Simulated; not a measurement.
# Magnetic state of BaMgMnO3 from several starts

A self-consistent run ends on one state, which hangs on the start. Several orders of BaMgMnO3 are therefore started and their energies compared.

Method: LDA with U = 3.2 eV on Mn d; plane-wave spin-polarised DFT, collinear, default PAW files, self-consistent single point.

**1. Set-up**

The structure is monoclinic, space group Cm (No. 8). Conventional cell: a = 11.529 Å, b = 4.309 Å, c = 3.654 Å, α = 90.00°, β = 108.03°, γ = 90.00°. Nearest to Ba lie 8 O at 2.82 to 3.11 Å. Nearest to Mg lie 5 O at 2.04 to 2.16 Å. Mn has 5 O at 2.11 to 2.18 Å nearest. Nearest to O lie 1 Mg at 2.04 Å and 1 Mn at 2.11 Å and 4 Ba at 2.82 to 2.83 Å. O has 2 Mg at 2.16 Å and 2 Mn at 2.17 to 2.18 Å and 2 Ba at 2.84 to 2.86 Å nearest. Nearest to O lie 2 Mg at 2.07 to 2.08 Å and 2 Mn at 2.18 Å and 2 Ba at 3.04 to 3.11 Å. Farther neighbours and most contacts between anions are not listed.

**2. Run 1 (ferro +)**

The density is converged from the given moments; the state reached depends on that start.

All moments start parallel, the simplest order.

Contents of input.yaml:

```yaml
crystal:
  lattice:
    - [5.7646613541, -2.154297386, 0.0]
    - [5.7646613541, 2.154297386, 0.0]
    - [-1.131122756, 0.0, 3.4745378567]
  atoms:
    - { symbol: Ba, position: [0.84242191, 0.84242191, 0.6370221] }
    - { symbol: Mg, position: [0.52708393, 0.52708393, 0.31316612] }
    - { symbol: Mn, position: [0.14907371, 0.14907371, 0.93464273], spin: 4.5 }
    - { symbol: O, position: [0.34128588, 0.34128588, 0.13783048] }
    - { symbol: O, position: [0.04148927, 0.04148927, 0.32721286] }
    - { symbol: O, position: [0.61716836, 0.61716836, 0.9001257] }
magnetization:
  spin_polarized: true
kpoints:
  mp_grid: { grid: [6, 6, 8] }
hamiltonian:
  xc: lda
  hubbard:
    sites: [{ species: Mn, l: d, u_eff: 3.2 }]
    projectors: ortho-atomic
scf:
  occupations: { method: fermi_dirac, width: 0.05 }
checkpoint:
  write: ground.run
  compress: false
  write_wavefunctions: false
  write_every: 100000
```

Launch:

```bash
> dft run input.yaml --threads 4 --pin off --max-ram 8192MiB --backend cpu --events-out ev --progress --plain --runs-dir out
```

Numbers of over 12 decimals in the logs are rounded to 6 here.

Output:

```text
Engine: dft, aarch64-unknown-linux-gnu
Pseudopotentials: kind: paw
Pseudopotential: Ba, paw, valence charge 10, recommended cutoff 420 eV (normal), Ba.paw
Pseudopotential: Mg, paw, valence charge 10, recommended cutoff 420 eV (normal), Mg.paw
Pseudopotential: Mn, paw, valence charge 15, recommended cutoff 420 eV (normal), Mn.paw
Pseudopotential: O, paw, valence charge 6, recommended cutoff 420 eV (normal), O.paw
Functional definition: SPW92
  exchange = slater_x
  correlation = pw_c
Crystal: 6 atoms, lattice volume = 86.299 Å³
Basis set: ecut = 420 eV, 1699 PW (Γ)
Bands: 35, of which v1, the nominal top of the filled ones, is band 27 counted from 1 (26 counted from 0)
Symmetry: 2 space group operations
Space group: Cm (ITA 8), of the structure as read, at distance tolerance 4.4e-5 Å
Magnetic group: BNS 8.32 (UNI 39), of the structure as read, at distance tolerance 4.4e-5 Å
k-points: 89 of 288 (time reversal used)
Non-local potential: Ba, projectors of the file, l = 0: 3, l = 1: 2, l = 2: 2, l = 3: 2
Non-local potential: Mg, projectors of the file, l = 0: 3, l = 1: 2, l = 2: 1
Non-local potential: Mn, projectors of the file, l = 0: 3, l = 1: 2, l = 2: 3, l = 3: 1
Non-local potential: O, projectors of the file, l = 0: 2, l = 1: 2, l = 2: 1
PAW form: soft (Blöchl's): semilocal exchange-correlation on the pseudo side does not see the compensation charge
PAW frozen core: Ba, regenerated for the run's functional, and the local potential with it (the file was generated under x = pbe(κ = 0.804, μ = 0.219515), c = pbe(β = 0.066725))
PAW frozen core: Mg, regenerated for the run's functional, and the local potential with it (the file was generated under x = pbe(κ = 0.804, μ = 0.219515), c = pbe(β = 0.066725))
PAW frozen core: Mn, regenerated for the run's functional, and the local potential with it (the file was generated under x = pbe(κ = 0.804, μ = 0.219515), c = pbe(β = 0.066725))
PAW frozen core: O, regenerated for the run's functional, and the local potential with it (the file was generated under x = pbe(κ = 0.804, μ = 0.219515), c = pbe(β = 0.066725))
PAW one-centre angular grid: Ba, 194 points (default); XC on 64 Gauss nodes
PAW one-centre angular grid: Mg, 110 points (default); XC on 64 Gauss nodes
PAW one-centre angular grid: Mn, 590 points (default); XC on 64 Gauss nodes
PAW one-centre angular grid: O, 110 points (default); XC on 64 Gauss nodes
Initial density: superposition of atomic densities (chi_scale 0.1, normalization cell, long waves kept (reshape's long-wave potential 0.02 eV rms))
Starting moments: Σ|m| = 4.5 μB on 1 of 6 sites
Initial wavefunctions: pseudopotential atomic-orbital guess
Functional: x = slater, c = lda
SCF iter   1: F=—  HF=-13195.047969 eV  |F-HF|=—  |Δ(HF+E_count)|=         —  Δρ=6.82e-2 (↑6.23e-2 ↓6.82e-2)  dr2=1.31e1  dr2_m=1.35e-1  M=4.964 μB ∫|m|=4.964 μB  β_m=1.00  ethr=3.10e-3  ⟨swp⟩=10.3  Hψ=32991  notcnv=0  defer=3
preconditioner: auto → Kerker (q_TF=auto, 2.515 Å⁻¹)  [metal: Δε(μ)=0.101 eV  Ē_g=10.881 eV  σ=0.050 eV  W_gap=0.42  n_scr=24 (ndim 8)  ℏωp=23.6 eV  f_vac=0.000  D(μ)=0.54/eV (n_scr^D=0)]
spin=Collinear: Kerker preconditioning applied to the charge; magnetization (m = ρ↑ − ρ↓) channel mixes plain (no charge-response kernel on spin).
SCF iter   2: F=—  HF=-13193.164979 eV  |F-HF|=—  |Δ(HF+E_count)|=    1.88e0  Δρ=3.13e-2 (↑3.13e-2 ↓1.66e-2)  dr2=1.82e0  dr2_m=1.78e-1  M=5.000 μB ∫|m|=5.002 μB  β_m=1.00  ethr=3.10e-3  ⟨swp⟩=3.2  Hψ=14576  notcnv=0  defer=286
preconditioner: auto → Resta (q_TF=auto, 2.515 Å⁻¹)  ε∞=5.3  [insulator: Δε(μ)=0.487 eV  Ē_g=11.419 eV  σ=0.050 eV  W_gap=0.98  n_scr=24 (ndim 8)  ℏωp=23.6 eV  f_vac=0.000  D(μ)=0.00/eV (n_scr^D=0)  ε∞_Penn≈5.3]
spin=Collinear: Resta preconditioning applied to the charge; magnetization (m = ρ↑ − ρ↓) channel mixes plain (no charge-response kernel on spin).
SCF iter   3: F=—  HF=-13192.850931 eV  |F-HF|=—  |Δ(HF+E_count)|=   3.14e-1  Δρ=1.16e-2 (↑1.16e-2 ↓9.96e-3)  dr2=6.61e-1  dr2_m=6.73e-3  M=5.000 μB ∫|m|=5.004 μB  β_m=1.00  ethr=3.10e-3  ⟨swp⟩=3.4  Hψ=9908  notcnv=0  defer=281
SCF iter   4: F=—  HF=-13192.731545 eV  |F-HF|=—  |Δ(HF+E_count)|=   1.19e-1  Δρ=5.98e-3 (↑5.98e-3 ↓5.02e-3)  dr2=7.70e-2  dr2_m=2.86e-3  M=5.000 μB ∫|m|=5.004 μB  β_m=0.30  ethr=1.25e-3  ⟨swp⟩=5.2  Hψ=13472  notcnv=0  defer=278
SCF iter   5: F=—  HF=-13192.749415 eV  |F-HF|=—  |Δ(HF+E_count)|=   1.79e-2  Δρ=2.86e-3 (↑2.86e-3 ↓2.47e-3)  dr2=1.93e-2  dr2_m=7.57e-4  M=5.000 μB ∫|m|=5.004 μB  β_m=1.00  ethr=1.45e-4  ⟨swp⟩=2.7  Hψ=12350  notcnv=0  defer=275
SCF iter   6: F=—  HF=-13192.759395 eV  |F-HF|=—  |Δ(HF+E_count)|=   9.98e-3  Δρ=1.31e-3 (↑1.31e-3 ↓7.93e-4)  dr2=2.40e-3  dr2_m=8.91e-5  M=5.000 μB ∫|m|=5.003 μB  β_m=1.00  ethr=3.64e-5  ⟨swp⟩=2.6  Hψ=11498  notcnv=0  defer=275
SCF iter   7: F=—  HF=-13192.765160 eV  |F-HF|=—  |Δ(HF+E_count)|=   5.76e-3  Δρ=5.92e-4 (↑5.92e-4 ↓4.04e-4)  dr2=3.96e-4  dr2_m=1.53e-5  M=5.000 μB ∫|m|=5.003 μB  β_m=1.00  ethr=4.53e-6  ⟨swp⟩=2.0  Hψ=9014  notcnv=0  defer=275
SCF iter   8: F=—  HF=-13192.768433 eV  |F-HF|=—  |Δ(HF+E_count)|=   3.27e-3  Δρ=1.57e-4 (↑1.57e-4 ↓1.50e-4)  dr2=6.15e-5  dr2_m=9.41e-7  M=5.000 μB ∫|m|=5.003 μB  β_m=0.30  ethr=7.48e-7  ⟨swp⟩=2.0  Hψ=11252  notcnv=0  defer=275
Mixer restart at iter 8: flushing history
spin-set hold released at iteration 8 (site moments contracting): the magnetisation degrees of freedom join the quasi-Newton model from the next iteration; the mixer history was flushed
SCF iter   9: F=—  HF=-13192.770060 eV  |F-HF|=—  |Δ(HF+E_count)|=   1.63e-3  Δρ=1.43e-4 (↑1.43e-4 ↓1.08e-4)  dr2=3.98e-5  dr2_m=1.66e-6  M=5.000 μB ∫|m|=5.003 μB  β_m=0.65  ethr=1.16e-7  ⟨swp⟩=2.3  Hψ=8827  notcnv=0  defer=275
SCF iter  10: F=—  HF=-13192.771644 eV  |F-HF|=—  |Δ(HF+E_count)|=   1.58e-3  Δρ=7.27e-5 (↑6.65e-5 ↓7.27e-5)  dr2=1.37e-5  dr2_m=3.59e-7  M=5.000 μB ∫|m|=5.003 μB  β_m=0.57  ethr=7.51e-8  ⟨swp⟩=2.1  Hψ=10674  notcnv=0  defer=275
SCF iter  11: F=—  HF=-13192.771641 eV  |F-HF|=—  |Δ(HF+E_count)|=   3.00e-6  Δρ=2.74e-5 (↑2.74e-5 ↓1.98e-5)  dr2=2.11e-6  dr2_m=1.98e-7  M=5.000 μB ∫|m|=5.003 μB  β_m=0.73  ethr=2.58e-8  ⟨swp⟩=2.1  Hψ=10099  notcnv=0  defer=275
SCF iter  12: F=—  HF=-13192.771640 eV  |F-HF|=—  |Δ(HF+E_count)|=   2.59e-7  Δρ=1.24e-5 (↑1.01e-5 ↓1.24e-5)  dr2=6.13e-7  dr2_m=2.48e-8  M=5.000 μB ∫|m|=5.003 μB  β_m=0.87  ethr=3.98e-9  ⟨swp⟩=2.3  Hψ=9375  notcnv=0  defer=275
SCF iter  13: F=—  HF=-13192.771640 eV  |F-HF|=—  |Δ(HF+E_count)|=   1.25e-7  Δρ=8.12e-6 (↑8.12e-6 ↓4.87e-6)  dr2=1.33e-7  dr2_m=5.77e-9  M=5.000 μB ∫|m|=5.003 μB  β_m=0.73  ethr=1.16e-9  ⟨swp⟩=2.3  Hψ=9342  notcnv=0  defer=275
SCF iter  14: F=-13192.771640 eV  HF=-13192.771640 eV  |F-HF|=5.05e-9  |Δ(HF+E_count)|=   3.99e-8  Δρ=1.88e-6 (↑1.30e-6 ↓1.88e-6)  dr2=9.31e-9  dr2_m=5.53e-10  M=5.000 μB ∫|m|=5.003 μB  ethr=1.89e-10  ⟨swp⟩=3.1  Hψ=15201  notcnv=0
SCF 1 converged in 14 iterations: F = -13192.771640 eV  dr2 = 9.31e-9
  greatest PAW one-centre occupation: 1.005 electrons in one spin orbital (limit 2), on the Mn atom at site 2 (counted from 0), in its partial waves of l = 1
SCF converged after 14 iterations
Magnetization: 5.0000 μB (29.0000 up, 24.0000 down)
Absolute magnetization: 5.0034 μB (∫|ρ↑−ρ↓|, with the PAW one-centre terms)
Spin contamination: 0.0078 ħ² per cell (⟨S²⟩ above its minimum at these occupations)
Per-site moments (μB) at R_I (Å): [(0.011048, 1.163335), (0.00227476, 0.840275), (4.047531, 0.869542), (0.045688, 0.840275), (0.087258, 0.891032), (0.070134, 0.855338)]
Free energy (F): -13192.771640 eV
Harris-Foulkes:  -13192.771640 eV  (|F-HF|=5.05e-9)
Internal energy: -13192.771629 eV  (E = F + TS)
E sigma→0 (E₀):  -13192.771634 eV
Entropy (-TS):   -0.000011 eV (-0.002 meV/atom)
Fermi energy:    10.480633 eV
--- Per-component energies (eV) ---
  E_band       = -622.383721
  E_kinetic    = 1065.590420
  E_local      = -5361.588745  (includes V_loc(G=0)·N_el)
  E_nonlocal   = 562.430881
  E_hartree    = 2099.528939
  E_xc         = -525.211025
  E_vxc        = -597.189680  (∫ρ·V_xc dr)
  E_hubbard    = 0.602278  (on-site DFT+U / exact-exchange correction)
  E_vhub       = -7.316380  (the Hubbard potential's part of the band-sum identity)
  E_paw        = -7017.715369  (= ΣΔE_a)
  E_vpaw       = -483.374931  (= ΣTr[D̂ρ^β])
  E_aug_tail   = 0.007429  (compensation charges beyond the density's cutoff)
  E_ewald      = -4017.524149
  E_core_change = 1.107712  (= ΣΔE_core)
  E_smearing   = -0.000011  (= −TS)
  E_closure    = -0.000000  (closes the sum)
  Σ components = -13192.771640   (vs F -13192.771640, Δ=0.00e0)
Occupation matrices written to <dir>
```

Run time: 18 s. Hardware: 4 threads of Arm Neoverse V2, shared host; peak memory 0.72 GiB.

Site moment by atom:

```tsv
atom	site moment (μB)
Ba1	0.01
Mg2	0.00
Mn3	4.05
O4	0.05
O5	0.09
O6	0.07
```

The run ends ferromagnetic, with moments up to 4.05 μB.

**3. Start 2: antiferro q=(0,1/2,1/2) +−**

Wavevectors q are in fractions of the reciprocal vectors of the first cell as typed.

Opposed moments come next.

The shells start from the occupation matrices of the lowest run so far, in the hope that the orders share one orbital state.

This order needs a doubled cell of 12 atoms.

Contents of input.yaml:

```yaml
crystal:
  lattice:
    - [5.7646613541, -2.154297386, 0.0]
    - [11.5293227082, 4.308594772, 0.0]
    - [4.6335385981, 2.154297386, 3.4745378567]
  atoms:
    - { symbol: Ba, position: [0.84242191, 0.102699905, 0.6370221] }
    - { symbol: Ba, position: [0.84242191, 0.602699905, 0.6370221] }
    - { symbol: Mg, position: [0.52708393, 0.106958905, 0.31316612] }
    - { symbol: Mg, position: [0.52708393, 0.606958905, 0.31316612] }
    - { symbol: Mn, position: [0.14907371, 0.60721549, 0.93464273], spin: 4.5 }
    - { symbol: Mn, position: [0.14907371, 0.10721549, 0.93464273], spin: -4.5 }
    - { symbol: O, position: [0.34128588, 0.1017277, 0.13783048] }
    - { symbol: O, position: [0.34128588, 0.6017277, 0.13783048] }
    - { symbol: O, position: [0.04148927, 0.857138205, 0.32721286] }
    - { symbol: O, position: [0.04148927, 0.357138205, 0.32721286] }
    - { symbol: O, position: [0.61716836, 0.85852133, 0.9001257] }
    - { symbol: O, position: [0.61716836, 0.35852133, 0.9001257] }
magnetization:
  spin_polarized: true
kpoints:
  mp_grid: { grid: [6, 4, 7] }
hamiltonian:
  xc: lda
  hubbard:
    occupation_matrices:
      a2_more:
        matrix:
          - [0.9897, -0.0004, 0.0, 0.0021, 0.0]
          - [-0.0004, 0.9866, 0.0, 0.0003, 0.0]
          - [0.0, 0.0, 0.9969, 0.0, 0.0003]
          - [0.0021, 0.0003, 0.0, 0.9902, 0.0]
          - [0.0, 0.0, 0.0003, 0.0, 0.9955]
      a2_less:
        matrix:
          - [0.0851, -0.0016, 0.0, 0.0195, 0.0]
          - [-0.0016, 0.0777, 0.0, -0.0013, 0.0]
          - [0.0, 0.0, 0.0399, 0.0, -0.0044]
          - [0.0195, -0.0013, 0.0, 0.1131, 0.0]
          - [0.0, 0.0, -0.0044, 0.0, 0.0509]
    sites:
      - { site: 4, l: d, u_eff: 3.2, starting_ns: [{ spin: up, occupation_matrix: a2_more }, { spin: down, occupation_matrix: a2_less }] }
      - { site: 5, l: d, u_eff: 3.2, starting_ns: [{ spin: up, occupation_matrix: a2_less }, { spin: down, occupation_matrix: a2_more }] }
    projectors: ortho-atomic
scf:
  occupations: { method: fermi_dirac, width: 0.05 }
  lower_state_search: "off"
checkpoint:
  write: ground.run
  compress: false
  write_wavefunctions: false
  write_every: 100000
```

Output:

```text
basis.fft_grid_basis auto: the FFT boxes are laid along the combinations [[1, 0, -1], [-1, 1, -1], [1, 0, 0]] of the cell's own vectors, 5.649, 5.649 and 6.154 Å long. The dense box has 40×40×45 points. Along the cell's own vectors, as sized, it would have 45×90×45, 2.53 times as many. basis.fft_grid_basis: typed keeps the cell's own vectors: state it where this run's energies or levels are differenced outside the engine with another run's, or held beside a run that keeps those vectors.
[...]
Crystal: 12 atoms, lattice volume = 172.598 Å³
Basis set: ecut = 420 eV, 3397 PW (Γ), FFT grids on a1−a3, −a1+a2−a3, a1
Bands: 70, of which v1, the nominal top of the filled ones, is band 53 counted from 1 (52 counted from 0)
Symmetry: 1 space group operations
[...]
k-points: 86 of 168 (time reversal used)
[...]
Starting moments: Σ|m| = 9 μB on 2 of 12 sites
Starting magnetic order: antiferromagnet; a translation exchanges its spin sublattices: spin-degenerate at every k-point
[...]
SCF iter   1: F=—  HF=-26390.654396 eV  |F-HF|=—  |Δ(HF+E_count)|=         —  Δρ=6.90e-2 (↑6.90e-2 ↓6.90e-2)  dr2=3.07e1  dr2_m=1.04e-1  M=0.000 μB ∫|m|=8.634 μB  β_m=1.00  ethr=3.10e-3  ⟨swp⟩=7.4  Hψ=25949  notcnv=0  defer=283
[...]
SCF iter  12: F=-26385.654937 eV  HF=-26385.654937 eV  |F-HF|=5.36e-8  |Δ(HF+E_count)|=   1.72e-7  Δρ=4.69e-6 (↑4.69e-6 ↓4.69e-6)  dr2=8.97e-8  dr2_m=9.60e-9  M=0.000 μB ∫|m|=9.528 μB  ethr=9.43e-11  ⟨swp⟩=13.3  Hψ=33317  notcnv=0
SCF 1 converged in 12 iterations: F = -26385.654937 eV  dr2 = 8.97e-8
[...]
SCF converged after 12 iterations
Magnetization: 0.0000 μB (53.0000 up, 53.0000 down)
Absolute magnetization: 9.5318 μB (∫|ρ↑−ρ↓|, with the PAW one-centre terms)
[...]
Per-site moments (μB) at R_I (Å): [(0.00200205, 1.163335), (-0.00200205, 1.163335), (-0.00111211, 0.840275), (0.00111211, 0.840275), (4.014173, 0.869542), (-4.014173, 0.869542), (-0.039362, 0.840275), (0.039362, 0.840275), (-0.00228984, 0.891032), (0.00228984, 0.891032), (-1.9556836578923503e-5, 0.855338), (1.9556836578889903e-5, 0.855338)]
Free energy (F): -26385.654937 eV
[...]
Internal energy: -26385.654937 eV  (E = F + TS)
E sigma→0 (E₀):  -26385.654937 eV
Fermi energy:    10.175072 eV
[...]
--- Specified on-site occupations, and those of the state reported ---
  electrons in the specified blocks: 10.6512 specified, 10.6858 found
  site 4 (l=d) ↓: largest change of an orbital's occupation 0.0089; electrons 0.3667 specified, 0.3921 found; spectral distance 0.0132
  site 5 (l=d) ↑: largest change of an orbital's occupation 0.0089; electrons 0.3667 specified, 0.3921 found; spectral distance 0.0132
[...]
Occupation matrices written to <dir>
```

The job ended after 33 s (4 threads; peak memory 1.6 GiB).

Site moment by atom:

```tsv
atom	site moment (μB)
Ba1	0.00
Ba2	0.00
Mg3	0.00
Mg4	0.00
Mn5	4.01
Mn6	-4.01
O7	-0.04
O8	0.04
O9	0.00
O10	0.00
O11	0.00
O12	0.00
```

The run ends antiferromagnetic, with moments up to 4.01 μB, 9.30 meV an atom below the first run in free energy.

**4. Run 3 (antiferro q=(0,1/2,0) +−)**

A self-consistent run from these starting moments shows which magnetic state they lead to.

The shells start from the occupation matrices of the lowest run so far, in the hope that the orders share one orbital state.

The cell is doubled to 12 atoms to hold this order.

This run holds the same structure in another cell (c 6.179 → 3.654 Å, α 34.5 → 106.9°, β 54.5 → 106.9°).

Contents of input.yaml:

```yaml
crystal:
  lattice:
    - [5.7646613541, -2.154297386, 0.0]
    - [11.5293227082, 4.308594772, 0.0]
    - [-1.131122756, 0.0, 3.4745378567]
  atoms:
    - { symbol: Ba, position: [0.84242191, 0.421210955, 0.6370221] }
    - { symbol: Ba, position: [0.84242191, 0.921210955, 0.6370221] }
    - { symbol: Mg, position: [0.52708393, 0.263541965, 0.31316612] }
    - { symbol: Mg, position: [0.52708393, 0.763541965, 0.31316612] }
    - { symbol: Mn, position: [0.14907371, 0.074536855, 0.93464273], spin: 4.5 }
    - { symbol: Mn, position: [0.14907371, 0.574536855, 0.93464273], spin: -4.5 }
    - { symbol: O, position: [0.34128588, 0.17064294, 0.13783048] }
    - { symbol: O, position: [0.34128588, 0.67064294, 0.13783048] }
    - { symbol: O, position: [0.04148927, 0.020744635, 0.32721286] }
    - { symbol: O, position: [0.04148927, 0.520744635, 0.32721286] }
    - { symbol: O, position: [0.61716836, 0.30858418, 0.9001257] }
    - { symbol: O, position: [0.61716836, 0.80858418, 0.9001257] }
magnetization:
  spin_polarized: true
kpoints:
  mp_grid: { grid: [6, 3, 8] }
hamiltonian:
  xc: lda
  hubbard:
    occupation_matrices:
      a2_more:
        matrix:
          - [0.9884, 0.0013, 0.0, 0.0029, 0.0]
          - [0.0013, 0.9835, 0.0, 0.0003, 0.0]
          - [0.0, 0.0, 0.9963, 0.0, 0.0003]
          - [0.0029, 0.0003, 0.0, 0.9878, 0.0]
          - [0.0, 0.0, 0.0003, 0.0, 0.9949]
      a2_less:
        matrix:
          - [0.09, -0.0044, -0.0001, 0.0206, 0.0]
          - [-0.0044, 0.084, 0.0, -0.0006, 0.0]
          - [-0.0001, 0.0, 0.0413, 0.0, -0.0055]
          - [0.0206, -0.0006, 0.0, 0.1217, 0.0]
          - [0.0, 0.0, -0.0055, 0.0, 0.055]
    sites:
      - { site: 4, l: d, u_eff: 3.2, starting_ns: [{ spin: up, occupation_matrix: a2_more }, { spin: down, occupation_matrix: a2_less }] }
      - { site: 5, l: d, u_eff: 3.2, starting_ns: [{ spin: up, occupation_matrix: a2_less }, { spin: down, occupation_matrix: a2_more }] }
    projectors: ortho-atomic
scf:
  occupations: { method: fermi_dirac, width: 0.05 }
  lower_state_search: "off"
checkpoint:
  write: ground.run
  compress: false
  write_wavefunctions: false
  write_every: 100000
```

Output:

```text
[...]
Crystal: 12 atoms, lattice volume = 172.598 Å³
Basis set: ecut = 420 eV, 3375 PW (Γ)
Bands: 70, of which v1, the nominal top of the filled ones, is band 53 counted from 1 (52 counted from 0)
Symmetry: 1 space group operations
[...]
k-points: 74 of 144 (time reversal used)
[...]
Starting moments: Σ|m| = 9 μB on 2 of 12 sites
[...]
Free energy (F): -26385.588336 eV
[...]
Internal energy: -26385.588336 eV  (E = F + TS)
E sigma→0 (E₀):  -26385.588336 eV
Fermi energy:    10.199107 eV
[...]
--- Specified on-site occupations, and those of the state reported ---
  electrons in the specified blocks: 10.6858 specified, 10.6715 found
[...]
Occupation matrices written to <dir>
[key lines of the parts left out:]
SCF converged after 12 iterations
Magnetization: 0.0000 μB (53.0000 up, 53.0000 down)
```

Wall time 31 s (4 threads); peak memory 1.5 GiB; 2 min of CPU time.

Site moment by atom:

```tsv
atom	site moment (μB)
Ba1	0.00
Ba2	0.00
Mg3	0.00
Mg4	0.00
Mn5	4.03
Mn6	-4.03
O7	0.04
O8	-0.04
O9	0.08
O10	-0.08
O11	0.00
O12	0.00
```

The run ends antiferromagnetic, with moments up to 4.03 μB, 3.75 meV an atom below the first run in free energy.

[end of part 1 of 2]

[Logs and program files are shortened in this print: banners, set-up blocks, solver, clock and traceback lines can be left out without a mark of their own.]

[Logs are printed without paths, hosts, clocks, repeated set-up lines and the standing remarks that a program may print on its own settings, such as how far it seeks lower states.]

[Hosts, paths, dates, database ids (printed as entryN), source tags and the programs' standing remarks are cut or masked in the printed files.]

[Where a cell is said to come from a database of computed structures, the database is the Materials Project.]
